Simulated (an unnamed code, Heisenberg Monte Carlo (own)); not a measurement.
**NiAgO2: checking a spin model with pencil and paper**

Task: from a short table of exchange couplings for NiAgO2, derive the molecular field and what follows from it.

Main program and level: unnamed code; PBEsol with U = 6 eV on Ni d; plane-wave spin-polarised DFT, collinear, default PAW files, exchange couplings from one run's states.

In doubt: couplings from runs with rigid moments are approximate, which bears on exchange couplings and what follows from them.

## 1. Set-up

It takes space group P6_3/mmc (No. 194, hexagonal). The conventional cell has a = 2.999 Å, b = 2.999 Å, c = 12.315 Å, α = 90.00°, β = 90.00°, γ = 120.00°. Nearest to Ni lie 6 O at 2.00 Å. Nearest to Ag lie 2 O at 2.07 Å. Nearest to O lie 3 Ni at 2.00 Å and 1 Ag at 2.07 Å. Farther neighbours and most contacts between anions are not listed.

As a file:

```cif
data_structure
_symmetry_space_group_name_H-M 'P6_3/mmc'
_symmetry_Int_Tables_number 194
_cell_length_a 2.9992
_cell_length_b 2.9992
_cell_length_c 12.3151
_cell_angle_alpha 90.000
_cell_angle_beta 90.000
_cell_angle_gamma 120.000
_cell_volume 95.93
loop_
_atom_site_label
_atom_site_type_symbol
_atom_site_symmetry_multiplicity
_atom_site_Wyckoff_symbol
_atom_site_fract_x
_atom_site_fract_y
_atom_site_fract_z
_atom_site_occupancy
Ni1 Ni 2 a 0.00000 0.00000 0.50000 1
Ag1 Ag 2 c 0.66667 0.33333 0.75000 1
O1 O 4 f 0.33333 0.66667 0.41806 1
```

## 2. Given

input.yaml

```yaml
crystal:
  lattice:
    - [2.9991629743, 0.0, 0.0]
    - [-1.4995814871, 2.5973513258, 0.0]
    - [0.0, 0.0, 12.315127]
  atoms:
    - { symbol: Ni, position: [0.0, 0.0, 0.5], spin: 1.4 }
    - { symbol: Ni, position: [0.0, 0.0, 0.0], spin: 1.4 }
    - { symbol: Ag, position: [0.66666667, 0.33333333, 0.75] }
    - { symbol: Ag, position: [0.33333333, 0.66666667, 0.25] }
    - { symbol: O, position: [0.33333333, 0.66666667, 0.418062] }
    - { symbol: O, position: [0.66666667, 0.33333333, 0.918062] }
    - { symbol: O, position: [0.66666667, 0.33333333, 0.581938] }
    - { symbol: O, position: [0.33333333, 0.66666667, 0.081938] }
magnetization:
  spin_polarized: true
kpoints:
  mp_grid: { grid: [12, 12, 4] }
  band_path:
    path:
      - [0.0, 0.0, 0.0]
      - [0.5, 0.0, 0.0]
      - [0.3333333333, 0.3333333333, 0.0]
      - [0.0, 0.0, 0.0]
      - [0.0, 0.0, 0.5]
      - [0.5, 0.0, 0.5]
      - [0.3333333333, 0.3333333333, 0.5]
    npoints: 11
hamiltonian:
  xc: pbesol
  hubbard:
    sites: [{ species: Ni, l: d, u_eff: 6.0, starting_ns: occupation_matrices }]
scf:
  occupations: { method: fermi_dirac, width: 0.1 }
  lower_state_search: "off"
output:
  write_bands: true
  eigenstates:
    nscf_kmesh: { grid: [14, 14, 4] }
    top_band: c73
    exchange_couplings: { magnetic: [{ species: Ni }] }
checkpoint:
  read: ground.run
```

On the command line:

```bash
$ dft run input.yaml --threads 8 --pin off --max-ram 15360MiB --backend cpu --events-out ev --progress --plain --runs-dir out
```

Numbers of over 12 decimals in the logs are rounded to 6 here.

The log of the run:

```text
[...]
k-point 1 ↑: bands = [... 45 lower, 9.9192, 10.2846, 10.2846, 11.4831, 11.4831, 11.6963, 11.6963, 13.1401, ... 8 higher]
  k-point 2 ↑: bands = [... 45 lower, 10.0963, 10.0963, 10.0963, 11.6005, 11.6005, 11.6005, 11.6005, 13.6064, ... 8 higher]
  k-point 56 ↓: bands = [... 45 lower, 9.1095, 10.6032, 10.6032, 14.2664, 14.2664, 14.3761, 14.3761, 17.2570, ... 8 higher]
Occupation matrices written to <dir>
[key lines of the parts left out:]
SCF converged after 13 iterations
Magnetization: 2.0141 μB (50.0070 up, 47.9930 down)
Free energy (F): -28887.990368 eV
Fermi energy:    11.078764 eV
```

Wall time 17 min (8 threads of Arm Neoverse V2, shared host); peak memory 4.1 GiB.

This run about the ferromagnetic state, at constrained moments, gave the couplings below. The convention is E = −Σ J_ij e_i·e_j over ordered pairs of unit vectors, so every pair counts twice and J > 0 favours parallel moments. The Ni atoms that carry the moments see the same couplings, so one of them stands for all; s is +1 for neighbours whose moment is parallel in this state and −1 for opposed ones.

| distance (Å) | neighbours z | s | J (meV) |
| --- | --- | --- | --- |
| 3.00 | 6 | +1 | 3.93 |
| 5.19 | 6 | +1 | 0.0543 |
| 6.00 | 6 | +1 | 3.93 |
| 6.16 | 2 | +1 | 0.534 |
| 6.85 | 12 | +1 | 0.0468 |
| 7.94 | 12 | +1 | 0.0535 |
| 8.06 | 12 | +1 | 0.0409 |
| 8.60 | 12 | +1 | 0.254 |
| 9.00 | 6 | +1 | -0.00125 |
| 10.04 | 24 | +1 | 0.033 |
| 10.39 | 6 | +1 | -0.0846 |

Shells beyond 10.39 Å are left out: from this cut on the running sum stays, over the next shells, within 2.5 % of the sum out to 10.9 Å, so closeness to the program's value is partly built in; the exercise shows the formula.

## 3. Mean-field temperature

Replace the neighbours of one spin by their thermal mean, ⟨e_j⟩ = s_j m ẑ. Since each pair enters the energy twice, the spin feels E = −h e_z with h = 2 J₀ m and J₀ = Σ z s J. A classical unit vector in this field has m = L(h/k_BT), and the Langevin function starts as L(x) ≈ x/3. A solution with m ≠ 0 first appears where 2 J₀/(3 k_BT) = 1.

| distance (Å) | z × s × J | term (meV) | running J₀ (meV) | 2 J₀/3k_B (K) |
| --- | --- | --- | --- | --- |
| 3.00 | 6 × (+1) × (3.93) | 23.6 | 23.6 | 182 |
| 5.19 | 6 × (+1) × (0.0543) | 0.326 | 23.9 | 185 |
| 6.00 | 6 × (+1) × (3.93) | 23.6 | 47.5 | 367 |
| 6.16 | 2 × (+1) × (0.534) | 1.07 | 48.6 | 376 |
| 6.85 | 12 × (+1) × (0.0468) | 0.562 | 49.1 | 380 |
| 7.94 | 12 × (+1) × (0.0535) | 0.642 | 49.8 | 385 |
| 8.06 | 12 × (+1) × (0.0409) | 0.491 | 50.2 | 389 |
| 8.60 | 12 × (+1) × (0.254) | 3.05 | 53.3 | 412 |
| 9.00 | 6 × (+1) × (-0.00125) | -0.0075 | 53.3 | 412 |
| 10.04 | 24 × (+1) × (0.033) | 0.792 | 54.1 | 418 |
| 10.39 | 6 × (+1) × (-0.0846) | -0.508 | 53.6 | 414 |

With k_B = 0.08617 meV/K: T = 2 × 53.57 / (3 × 0.08617) = 414 K. The program, summing all shells, gives 410 K.

## 4. A check against total energies

The energy of a collinear order is −Σ z s J a spin, with the signs s of that order. Summed by program over every pair out to 10.9 Å, against the free energies of self-consistent runs at a smearing of 0.1 eV (meV a magnetic atom, above «ferro ++»; q in fractions of the reciprocal vectors of the smallest cell):

| typed order | from the couplings | self-consistent | largest moment (μB) |
| --- | --- | --- | --- |
| antiferro q=(0,0,1/2) +−+− | 5.04 | 4.58 | 1.39 |
| antiferro +− | 10.1 | 8.92 | 1.39 |
| antiferro q=(0,1/2,0) +−+− | 34.1 | 41.8 | 1.40 |
| antiferro q=(0,1/2,1/2) +−+− | 37.9 | 44.0 | 1.40 |
| antiferro q=(0,1/2,0) +−−+ | 41.7 | 44.8 | 1.40 |

## 5. What came out

| Item | Value |
| --- | --- |
| J₀ from the table | 53.6 meV |
| mean-field temperature by hand | 414 K |
| mean-field temperature of the program | 410 K |

The table gives J₀ = 53.6 meV and a mean-field temperature of 414 K, 1.1 % from the program's value. Summed by distance, the neighbours at 3.00 Å support the order most, with 23.6 meV. The couplings miss the energies of the other orders by up to 18 %; leaving out the last 1 Å of pairs moves the sums by up to 0.263 meV. Fluctuations lower the estimate: 330 K by Tyablikov, 310 K by Monte Carlo (own code), smoothed heat-capacity peak and 342 K by its susceptibility peak, against 410 K in mean field.

Caveats: In sibling runs with other settings (the Hubbard U and the kind of rotation; 1 of 2 at rigid moments) this order has 318 K in mean field; it is not, or not firmly, in 1 (U = 0). This exercise is set only for crystals whose listed pairs give the program's mean-field value within 4 %, so that agreement is no test of the method. Temperatures are for classical spins of fixed length. The cell is a computed entry of a database, at its computed volume; whether it is the phase that this substance takes at low temperature was not checked, so the results belong to this structure alone. The program's own search for lower states was off in the run that this rests on. This state has no gap, for one spin at least. Whether the real crystal is a metal was not checked: correlation or a distortion that this level or cell lacks can open a gap in such compounds, and a U can create order in a metal.

[Logs and program files are shortened in this print: banners, set-up blocks, solver, clock and traceback lines can be left out without a mark of their own.]

[Logs are printed without paths, hosts, clocks, repeated set-up lines and the standing remarks that a program may print on its own settings, such as how far it seeks lower states.]

[Hosts, paths, dates, database ids (printed as entryN), source tags and the programs' standing remarks are cut or masked in the printed files.]

[Where a cell is said to come from a database of computed structures, the database is the Materials Project.]
